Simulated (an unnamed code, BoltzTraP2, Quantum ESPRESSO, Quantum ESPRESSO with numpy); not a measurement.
# Cs2Se: band edges in two programs, part 2 of 3

How far can the band-edge numbers of Cs2Se be trusted? Compute them twice, with different programs.

Quantum ESPRESSO 7.5 and the unnamed code; DFT LDA, scalar-relativistic, plane waves, PseudoDojo norm-conserving pseudopotentials.

So far, gap on the ground-state mesh (eV): step 2 (ground state, Quantum ESPRESSO) 1.72.

## 3. Bands over the whole zone, Quantum ESPRESSO

A mesh of 12×12×12 points at fixed density shows where the extrema lie and feeds the interpolation.

File nscf.in:

```
&CONTROL
  verbosity = 'high'
  calculation = 'nscf'
  prefix      = 'x'
  outdir      = './tmp'
  pseudo_dir  = './pseudo'
/
&SYSTEM
  nbnd = 26
  ibrav       = 0
  nat         = 3
  ntyp        = 2
  ecutwfc     = 86.0
  occupations = 'fixed'
/
&ELECTRONS
  diago_full_acc = .true.
  diago_thr_init = 1.0d-9
  conv_thr         = 1.0d-12
  mixing_beta      = 0.7
  electron_maxstep = 100
/
ATOMIC_SPECIES
 Cs    132.9055  Cs.upf
 Se     78.9710  Se.upf
CELL_PARAMETERS angstrom
     2.871588622    1.657912464    4.689284584
    -2.871588622    1.657912464    4.689284584
     0.000000000   -3.315824928    4.689284584
ATOMIC_POSITIONS crystal
 Cs     0.750000000   0.750000000   0.750000000
 Cs     0.250000000   0.250000000   0.250000000
 Se     0.000000000   0.000000000   0.000000000
K_POINTS automatic
 12 12 12 0 0 0
```

The run is started by

```
OMP_NUM_THREADS=1 mpirun -n 4 pw.x -nk 4 -in nscf.in > nscf.out
```

The program printed:

```text
[banner, memory and clock lines left out]
Program PWSCF v.7.5

     Atomic positions and unit cell read from directory:
     ./tmp/x.save/

     Message from routine setup:
     using ibrav=0 with symmetry is DISCOURAGED, use correct ibrav instead

     G-vector sticks info

     bravais-lattice index     =            0
     lattice parameter (alat)  =      10.8530  a.u.
     unit-cell volume          =     903.9372 (a.u.)^3
     number of atoms/cell      =            3
     number of atomic types    =            2
     number of electrons       =        34.00
     number of Kohn-Sham states=           26
     kinetic-energy cutoff     =      86.0000  Ry
     charge density cutoff     =     344.0000  Ry
     Exchange-correlation= SLA  PW   NOGX NOGC
                           (   1   4   0   0   0   0   0)

     celldm(1)=  10.853032  celldm(2)=   0.000000  celldm(3)=   0.000000
     celldm(4)=   0.000000  celldm(5)=   0.000000  celldm(6)=   0.000000

     crystal axes: (cart. coord. in units of alat)
               a(1) = (   0.500000   0.288675   0.816497 )
               a(2) = (  -0.500000   0.288675   0.816497 )
               a(3) = (   0.000000  -0.577350   0.816497 )

     reciprocal axes: (cart. coord. in units 2 pi/alat)
               b(1) = (  1.000000  0.577350  0.408248 )
               b(2) = ( -1.000000  0.577350  0.408248 )
               b(3) = (  0.000000 -1.154701  0.408248 )

     PseudoPot. # 1 for Cs read from file:
     ./pseudo/Cs.upf
     Pseudo is Norm-conserving + core correction, Zval =  9.0
     Using radial grid of 2328 points,  8 beta functions with:
                l(1) =   0
                l(2) =   0
                l(3) =   1
                l(4) =   1
                l(5) =   2
                l(6) =   2
                l(7) =   3
                l(8) =   3

     PseudoPot. # 2 for Se read from file:
     ./pseudo/Se.upf
     Pseudo is Norm-conserving + core correction, Zval = 16.0
     Using radial grid of 1198 points,  6 beta functions with:
                l(1) =   0
                l(2) =   0
                l(3) =   1
                l(4) =   1
                l(5) =   2
                l(6) =   2

     atomic species   valence    mass     pseudopotential
     Cs                9.00   132.90550     Cs( 1.00)
     Se               16.00    78.97100     Se( 1.00)

     12 Sym. Ops., with inversion, found

   Cartesian axes

     site n.     atom                  positions (alat units)
         1        Cs     tau(   1) = (   0.0000000  -0.0000000   1.8371173  )
         2        Cs     tau(   2) = (   0.0000000   0.0000000   0.6123724  )
         3        Se     tau(   3) = (   0.0000000   0.0000000   0.0000000  )

   Crystallographic axes

     site n.     atom                  positions (cryst. coord.)
         1        Cs     tau(   1) = (  0.7500000  0.7500000  0.7500000  )
         2        Cs     tau(   2) = (  0.2500000  0.2500000  0.2500000  )
         3        Se     tau(   3) = (  0.0000000  0.0000000  0.0000000  )

     number of k points=   189
                       cart. coord. in units 2pi/alat
        k(    1) = (   0.0000000   0.0000000   0.0000000), wk =   0.0011574
        k(    2) = (   0.0000000  -0.0962250   0.0340207), wk =   0.0069444
        k(    3) = (   0.0000000  -0.1924501   0.0680414), wk =   0.0069444
        k(    4) = (   0.0000000  -0.2886751   0.1020621), wk =   0.0069444
        k(    5) = (   0.0000000  -0.3849002   0.1360828), wk =   0.0069444
        k(    6) = (   0.0000000  -0.4811252   0.1701035), wk =   0.0069444
        [...]

                       cryst. coord.
        k(    1) = (   0.0000000   0.0000000   0.0000000), wk =   0.0011574
        k(    2) = (   0.0000000   0.0000000   0.0833333), wk =   0.0069444
        k(    3) = (   0.0000000   0.0000000   0.1666667), wk =   0.0069444
        k(    4) = (   0.0000000   0.0000000   0.2500000), wk =   0.0069444
        k(    5) = (   0.0000000   0.0000000   0.3333333), wk =   0.0069444
        k(    6) = (  -0.0000000  -0.0000000   0.4166667), wk =   0.0069444
        [...]

     Dense  grid:    97541 G-vectors     FFT dimensions: (  72,  72,  72)

     The potential is recalculated from file :
     ./tmp/x.save/charge-density

     Starting wfcs are   19 randomized atomic wfcs +    7 random wfcs

     Band Structure Calculation
     Davidson diagonalization with overlap

     Computing kpt #:     1  of    48 on this pool

     Computing kpt #:     2  of    48 on this pool

     Computing kpt #:     3  of    48 on this pool

     Computing kpt #:     4  of    48 on this pool

     Computing kpt #:     5  of    48 on this pool

     Computing kpt #:     6  of    48 on this pool

     Computing kpt #:     7  of    48 on this pool

     Computing kpt #:     8  of    48 on this pool

     Computing kpt #:     9  of    48 on this pool

     Computing kpt #:    10  of    48 on this pool

     Computing kpt #:    11  of    48 on this pool

     Computing kpt #:    12  of    48 on this pool

     Computing kpt #:    13  of    48 on this pool

     Computing kpt #:    14  of    48 on this pool

     Computing kpt #:    15  of    48 on this pool

     Computing kpt #:    16  of    48 on this pool

[...]
c_bands:  1 eigenvalues not converged

[...]
Computing kpt #:    41  of    48 on this pool

     Computing kpt #:    42  of    48 on this pool

     Computing kpt #:    43  of    48 on this pool

     Computing kpt #:    44  of    48 on this pool

     Computing kpt #:    45  of    48 on this pool

     Computing kpt #:    46  of    48 on this pool

     Computing kpt #:    47  of    48 on this pool

     Computing kpt #:    48  of    48 on this pool

     ethr =  1.00E-09,  avg # of iterations = 55.3

     End of band structure calculation

          k = 0.0000 0.0000 0.0000 ( 12051 PWs)   bands (ev):

   -40.5493 -40.5493 -40.5493 -40.5468 -40.5468 -16.6455 -16.3888  -5.5788
    -3.6594  -3.6594  -3.6594  -2.9975  -2.9975  -2.9975   3.9820   3.9820
     3.9820   6.4565   7.9297   7.9297  10.3079  10.3079  10.3079  12.9465
    12.9465  12.9465

          k = 0.0000-0.0962 0.0340 ( 12128 PWs)   bands (ev):

   -40.5493 -40.5493 -40.5493 -40.5468 -40.5468 -16.6408 -16.3930  -5.5970
    -3.6575  -3.6513  -3.6513  -3.0125  -3.0125  -2.9833   3.9776   4.0067
     4.0067   6.6057   7.9843   7.9843  10.0783  10.3111  10.3111  12.8661
    12.8661  13.0342

          k = 0.0000-0.1925 0.0680 ( 12149 PWs)   bands (ev):

   -40.5493 -40.5493 -40.5493 -40.5468 -40.5468 -16.6274 -16.4052  -5.6464
    -3.6434  -3.6272  -3.6272  -3.0554  -3.0554  -2.9554   3.9918   4.0760
     4.0760   6.9994   8.1424   8.1424   9.6281  10.3090  10.3090  12.6484
    12.6484  12.6762

          k = 0.0000-0.2887 0.1021 ( 12143 PWs)   bands (ev):

   -40.5493 -40.5493 -40.5493 -40.5468 -40.5468 -16.6061 -16.4248  -5.7132
    -3.6049  -3.5871  -3.5871  -3.1209  -3.1209  -2.9406   4.0614   4.1753
     4.1753   7.4956   8.3854   8.3854   9.2774  10.2799  10.2799  11.8305
    12.2153  12.2153

     [... levels at further points cut ...]
          k = 0.0000 0.0000-0.6124 ( 12212 PWs)   bands (ev):

   -40.5493 -40.5493 -40.5493 -40.5468 -40.5468 -16.5142 -16.5133  -5.8434
    -3.4549  -3.4046  -3.4046  -3.3537  -3.3537  -2.9988   4.3445   4.3929
     4.3929   8.0155   9.0296   9.0296   9.4198  10.4965  10.4965  10.5796
    10.5796  10.9150

     highest occupied, lowest unoccupied level (ev):     4.7321    6.4565

     XML data file, pseudopotentials, collected wavefunctions
```

This step gave:

| Item | Value |
| --- | --- |
| gap on the band mesh | 1.724 eV |

## 4. Effective masses, Quantum ESPRESSO

The curvature is taken from levels at small steps around each extremum, in 13 directions and at two step lengths.

bands.in, as its differences from nscf.in of step 3:

```diff
@@ -2,3 +2,3 @@
   verbosity = 'high'
-  calculation = 'nscf'
+  calculation = 'bands'
   prefix      = 'x'
@@ -33,3 +33,12 @@
  Se     0.000000000   0.000000000   0.000000000
-K_POINTS automatic
- 12 12 12 0 0 0
+K_POINTS crystal
+ 159
+   0.000000000  0.000000000  0.000000000 1
+   0.003656220 -0.003656220  0.000000000 1
+   0.002110920  0.002110920 -0.004221839 1
+   0.005970583  0.005970583  0.005970583 1
+   0.004077984 -0.001092692 -0.002985291 1
+   0.001092692 -0.004077984  0.002985291 1
+   0.006807178  0.001636501  0.004221839 1
+  -0.001636501 -0.006807178 -0.004221839 1
+      [... 151 more points cut here ...]
```

The run is started by

```
OMP_NUM_THREADS=1 mpirun -n 4 pw.x -nk 4 -in bands.in > bands.out
```

The program printed:

```text
[banner, memory and clock lines left out]
Program PWSCF v.7.5

     Atomic positions and unit cell read from directory:
     ./tmp/x.save/

     Message from routine setup:
     using ibrav=0 with symmetry is DISCOURAGED, use correct ibrav instead

     G-vector sticks info

     bravais-lattice index     =            0
     lattice parameter (alat)  =      10.8530  a.u.
     unit-cell volume          =     903.9372 (a.u.)^3
     number of atoms/cell      =            3
     number of atomic types    =            2
     number of electrons       =        34.00
     number of Kohn-Sham states=           26
     kinetic-energy cutoff     =      86.0000  Ry
     charge density cutoff     =     344.0000  Ry
     Exchange-correlation= SLA  PW   NOGX NOGC
                           (   1   4   0   0   0   0   0)

     celldm(1)=  10.853032  celldm(2)=   0.000000  celldm(3)=   0.000000
     celldm(4)=   0.000000  celldm(5)=   0.000000  celldm(6)=   0.000000

     crystal axes: (cart. coord. in units of alat)
               a(1) = (   0.500000   0.288675   0.816497 )
               a(2) = (  -0.500000   0.288675   0.816497 )
               a(3) = (   0.000000  -0.577350   0.816497 )

     reciprocal axes: (cart. coord. in units 2 pi/alat)
               b(1) = (  1.000000  0.577350  0.408248 )
               b(2) = ( -1.000000  0.577350  0.408248 )
               b(3) = (  0.000000 -1.154701  0.408248 )

     PseudoPot. # 1 for Cs read from file:
     ./pseudo/Cs.upf
     Pseudo is Norm-conserving + core correction, Zval =  9.0
     Using radial grid of 2328 points,  8 beta functions with:
                l(1) =   0
                l(2) =   0
                l(3) =   1
                l(4) =   1
                l(5) =   2
                l(6) =   2
                l(7) =   3
                l(8) =   3

     PseudoPot. # 2 for Se read from file:
     ./pseudo/Se.upf
     Pseudo is Norm-conserving + core correction, Zval = 16.0
     Using radial grid of 1198 points,  6 beta functions with:
                l(1) =   0
                l(2) =   0
                l(3) =   1
                l(4) =   1
                l(5) =   2
                l(6) =   2

     atomic species   valence    mass     pseudopotential
     Cs                9.00   132.90550     Cs( 1.00)
     Se               16.00    78.97100     Se( 1.00)

     12 Sym. Ops., with inversion, found

   Cartesian axes

     site n.     atom                  positions (alat units)
         1        Cs     tau(   1) = (   0.0000000  -0.0000000   1.8371173  )
         2        Cs     tau(   2) = (   0.0000000   0.0000000   0.6123724  )
         3        Se     tau(   3) = (   0.0000000   0.0000000   0.0000000  )

   Crystallographic axes

     site n.     atom                  positions (cryst. coord.)
         1        Cs     tau(   1) = (  0.7500000  0.7500000  0.7500000  )
         2        Cs     tau(   2) = (  0.2500000  0.2500000  0.2500000  )
         3        Se     tau(   3) = (  0.0000000  0.0000000  0.0000000  )

     number of k points=   159
                       cart. coord. in units 2pi/alat
        k(    1) = (   0.0000000   0.0000000   0.0000000), wk =   0.0125786
        k(    2) = (   0.0073124   0.0000000  -0.0000000), wk =   0.0125786
        k(    3) = (   0.0000000   0.0073124   0.0000000), wk =   0.0125786
        k(    4) = (  -0.0000000   0.0000000   0.0073124), wk =   0.0125786
        k(    5) = (   0.0051707   0.0051707   0.0000000), wk =   0.0125786
        k(    6) = (   0.0051707  -0.0051707  -0.0000000), wk =   0.0125786
        [...]

                       cryst. coord.
        k(    1) = (   0.0000000   0.0000000   0.0000000), wk =   0.0125786
        k(    2) = (   0.0036562  -0.0036562  -0.0000000), wk =   0.0125786
        k(    3) = (   0.0021109   0.0021109  -0.0042218), wk =   0.0125786
        k(    4) = (   0.0059706   0.0059706   0.0059706), wk =   0.0125786
        k(    5) = (   0.0040780  -0.0010927  -0.0029853), wk =   0.0125786
        k(    6) = (   0.0010927  -0.0040780   0.0029853), wk =   0.0125786
        [...]

     Dense  grid:    97541 G-vectors     FFT dimensions: (  72,  72,  72)

     The potential is recalculated from file :
     ./tmp/x.save/charge-density

     Starting wfcs are   19 randomized atomic wfcs +    7 random wfcs

     Band Structure Calculation
     Davidson diagonalization with overlap

     Computing kpt #:     1  of    40 on this pool

     Computing kpt #:     2  of    40 on this pool

     Computing kpt #:     3  of    40 on this pool

     Computing kpt #:     4  of    40 on this pool

     Computing kpt #:     5  of    40 on this pool

     Computing kpt #:     6  of    40 on this pool

     Computing kpt #:     7  of    40 on this pool

     Computing kpt #:     8  of    40 on this pool

     Computing kpt #:     9  of    40 on this pool

     Computing kpt #:    10  of    40 on this pool

     Computing kpt #:    11  of    40 on this pool

     Computing kpt #:    12  of    40 on this pool

     Computing kpt #:    13  of    40 on this pool

     Computing kpt #:    14  of    40 on this pool

     Computing kpt #:    15  of    40 on this pool

     Computing kpt #:    16  of    40 on this pool

[...]
Computing kpt #:    33  of    40 on this pool

     Computing kpt #:    34  of    40 on this pool

     Computing kpt #:    35  of    40 on this pool

     Computing kpt #:    36  of    40 on this pool

     Computing kpt #:    37  of    40 on this pool

     Computing kpt #:    38  of    40 on this pool

     Computing kpt #:    39  of    40 on this pool

     Computing kpt #:    40  of    40 on this pool

     ethr =  1.00E-09,  avg # of iterations = 50.3

     End of band structure calculation

          k = 0.0000 0.0000 0.0000 ( 12051 PWs)   bands (ev):

   -40.5493 -40.5493 -40.5493 -40.5468 -40.5468 -16.6455 -16.3888  -5.5788
    -3.6594  -3.6594  -3.6594  -2.9975  -2.9975  -2.9975   3.9820   3.9820
     3.9820   6.4565   7.9297   7.9297  10.3079  10.3079  10.3079  12.9465
    12.9465  12.9465

          k = 0.0073 0.0000-0.0000 ( 12051 PWs)   bands (ev):

   -40.5493 -40.5493 -40.5493 -40.5468 -40.5468 -16.6454 -16.3888  -5.5789
    -3.6594  -3.6593  -3.6593  -2.9977  -2.9975  -2.9975   3.9819   3.9820
     3.9822   6.4573   7.9299   7.9301  10.3067  10.3076  10.3080  12.9457
    12.9467  12.9469

          k = 0.0000 0.0073 0.0000 ( 12051 PWs)   bands (ev):

   -40.5493 -40.5493 -40.5493 -40.5468 -40.5468 -16.6454 -16.3888  -5.5789
    -3.6594  -3.6594  -3.6592  -2.9976  -2.9975  -2.9975   3.9819   3.9821
     3.9821   6.4573   7.9299   7.9301  10.3066  10.3078  10.3079  12.9458
    12.9464  12.9471

          k =-0.0000 0.0000 0.0073 ( 12051 PWs)   bands (ev):

   -40.5493 -40.5493 -40.5493 -40.5468 -40.5468 -16.6454 -16.3888  -5.5789
    -3.6593  -3.6593  -3.6593  -2.9976  -2.9976  -2.9974   3.9819   3.9821
     3.9821   6.4573   7.9300   7.9300  10.3065  10.3079  10.3079  12.9460
    12.9460  12.9472

     [... levels at further points cut ...]
          k = 0.5422 0.2465-0.4505 ( 12200 PWs)   bands (ev):

   -40.5493 -40.5493 -40.5493 -40.5468 -40.5468 -16.5521 -16.4698  -5.9683
    -3.8788  -3.8602  -3.4173  -2.8840  -2.8652  -2.7706   3.8231   4.7137
     4.7222   7.1843   8.5850   8.8693   9.7686  10.5690  10.6597  10.9958
    11.0203  11.4445

     XML data file, pseudopotentials, collected wavefunctions
```

Numbers from this step:

```
gap                             : 1.724 eV
least direct gap at the extrema : 2.424 eV
```

Principal masses from central differences at 0.008 and 0.03 1/Å; none where several bands meet, where no mass tensor could be fitted or where the gap at the point is too small for a parabola; 0.04 and 0.08 1/Å away from Γ, where the plane-wave count jumps with k. Band extrema:

```csv
band,point,k1,k2,k3,valleys in the zone,degeneracy,E - E_VBM (eV),direct gap there (eV),m1 (m_e),m2 (m_e),m3 (m_e),DOS mass of one valley (m_e),conductivity mass (m_e),non-parabolicity (1/eV)
conduction,Γ,0,0,0,1,1,1.724,2.475,0.308,0.308,0.308,0.308,0.308,-
conduction,X,0,-0.5,-0.5,3,1,2.424,2.424,0.521,1.1,1.1,0.857,0.802,-
valence,X,0,-0.5,-0.5,3,2,0,2.424,-,-,-,-,-,-
```

Cartesian directions of the cell. Directional masses, by row:

```csv
band,point,branch from the edge,offset from the edge (eV),m along 100 (m_e),m along 010 (m_e),m along 001 (m_e),m along 110 (m_e),m along 101 (m_e),m along 011 (m_e),m along 111 (m_e)
conduction,Γ,1,0,0.308,0.308,0.308,0.308,0.308,0.308,0.308
conduction,X,1,0,0.707,0.928,0.804,0.65,1.09,1.08,0.994
valence,X,1,0,2.04,2.51,1.94,1.75,3.12,3.94,2.51
valence,X,2,0,1.27,1.34,1.44,1.33,1.31,1.2,1.39
```

The refined gap is 1.724 eV, within a few meV of the value on the ground-state mesh. Spin–orbit coupling is left out, and with these heavy atoms it can move the edges and change the masses.

## 5. Transport from the interpolated bands, Quantum ESPRESSO

The bands are interpolated by star functions and summed on a fine mesh. With rigid bands and one relaxation time τ, the Seebeck coefficient is free of τ and the conductivities scale with it.

This step: DFT LDA, scalar-relativistic, plane waves, PseudoDojo norm-conserving pseudopotentials (Quantum ESPRESSO with numpy post-processing).

This step gave:

```
hole density-of-states mass at 300 K     : 7.42 m_e, all valleys
electron density-of-states mass at 300 K : 0.317 m_e, all valleys; rough where light
gap used                                 : 1.724 eV
```

Mean of the diagonal. Seebeck coefficient against n-type doping:

```csv
n-type doping (cm^-3),300 K (μV/K),600 K (μV/K),900 K (μV/K)
1.0e17,-543,-632,-684
1.0e18,-346,-434,-487
3.0e18,-255,-340,-393
1.0e19,-162,-241,-292
3.0e19,-92,-157,-203
1.0e20,-43.2,-83.5,-120
3.0e20,-21.8,-45.9,-75.3
1.0e21,-31.1,-55,-74.8
```

Mean of the diagonal. Seebeck coefficient against p-type doping:

```csv
p-type doping (cm^-3),300 K (μV/K),600 K (μV/K),900 K (μV/K)
1.0e17,950,1024,1033
1.0e18,751,826,862
3.0e18,657,731,767
1.0e19,553,627,664
3.0e19,459,533,569
1.0e20,356,429,465
3.0e20,264,335,371
1.0e21,168,233,268
```

Settings: bands on 12×12×12 points, 1209 star functions (5 a point), sums on 108×108×108; no shift of the gap.

The thermal density-of-states mass of electrons, 0.32 mₑ, agrees with 0.31 mₑ from the curvature and the valley count.

[end of part 2 of 3]

[Launcher and loader lines and one remark on files are left out of these logs.]

[Logs are printed without paths, hosts, clocks, repeated set-up lines and the standing remarks that a program may print on its own settings, such as how far it seeks lower states.]

[Hosts, paths, dates, database ids (printed as entryN), source tags and the programs' standing remarks are cut or masked in the printed files.]
